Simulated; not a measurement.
Records of electronic-structure calculations.

## Glassy Al2O3 (200 atoms): geometry optimisation

The cell holds 200 atoms: 80 Al and 120 O. Cell: a = 13.046 Å, b = 13.046 Å, c = 13.046 Å, α = 90.0°, β = 90.0°, γ = 90.0°. 200 atoms (80 Al, 120 O) placed at random at 3.05 g/cm^3, melted at 4500 K for 20 ps at fixed volume with the Morse and Coulomb pair potential with partial charges (Pedone, Malavasi, Menziani, Cormack and Segre, J. Phys. Chem. B 110, 11780 (2006)). Quenched from 4500 K to 300 K at 20 K/ps and fixed volume, held 5 ps. The density is a measured one.; then relaxed.

* method: Kohn-Sham DFT, PBE, PAW (set soft_2), plane waves
* program: unnamed code
* settings of one run: cutoff 420 eV, 1×1×1 k-mesh, fixed occupations, threads 4, repeats 1×1×1
* cost: 3 runs, 8.6 min in all on 4 threads of Arm Neoverse V2, shared host (the runs of this entry)
* notes: One k-point samples the zone, so gaps and level spacings can miss the band edges. Between filled and empty levels lie 3.08 eV (at Γ alone); a semilocal functional tends to put such gaps too low. In a disordered cell it changes from sample to sample, and tail or defect levels can set it. Only the Γ point is sampled, in a cell whose shortest periodic width is 13 Å.
* energy change in the relaxation: -61.85 meV/atom
* r.m.s. displacement: 0.204 Å
* largest displacement: 0.87 Å
* free energy per atom: -556.8213 eV/atom
* pressure: 0.371 GPa
* r.m.s. force component: 0.0092 eV/Å
* spacing of highest filled and lowest empty level: 3.084 eV
* wall time of the 3 DFT runs: 8.6 min

Relaxation lowers the energy by 61.9 meV/atom and moves atoms by 0.20 Å r.m.s.; the r.m.s. force component goes from 0.94 to 0.0092 eV/Å, the pressure goes from 4.0 to 0.37 GPa, and the gap from 3.22 to 3.08 eV. By the final cutoffs 2 of 350 bonded pairs parted and 9 joined. From the first step to the last the energy fell by 12.370 eV, and the largest move was 0.87 Å (Al78).

[Hosts, paths, dates, database ids (printed as entryN), source tags and the programs' standing remarks are cut or masked in the printed files.]
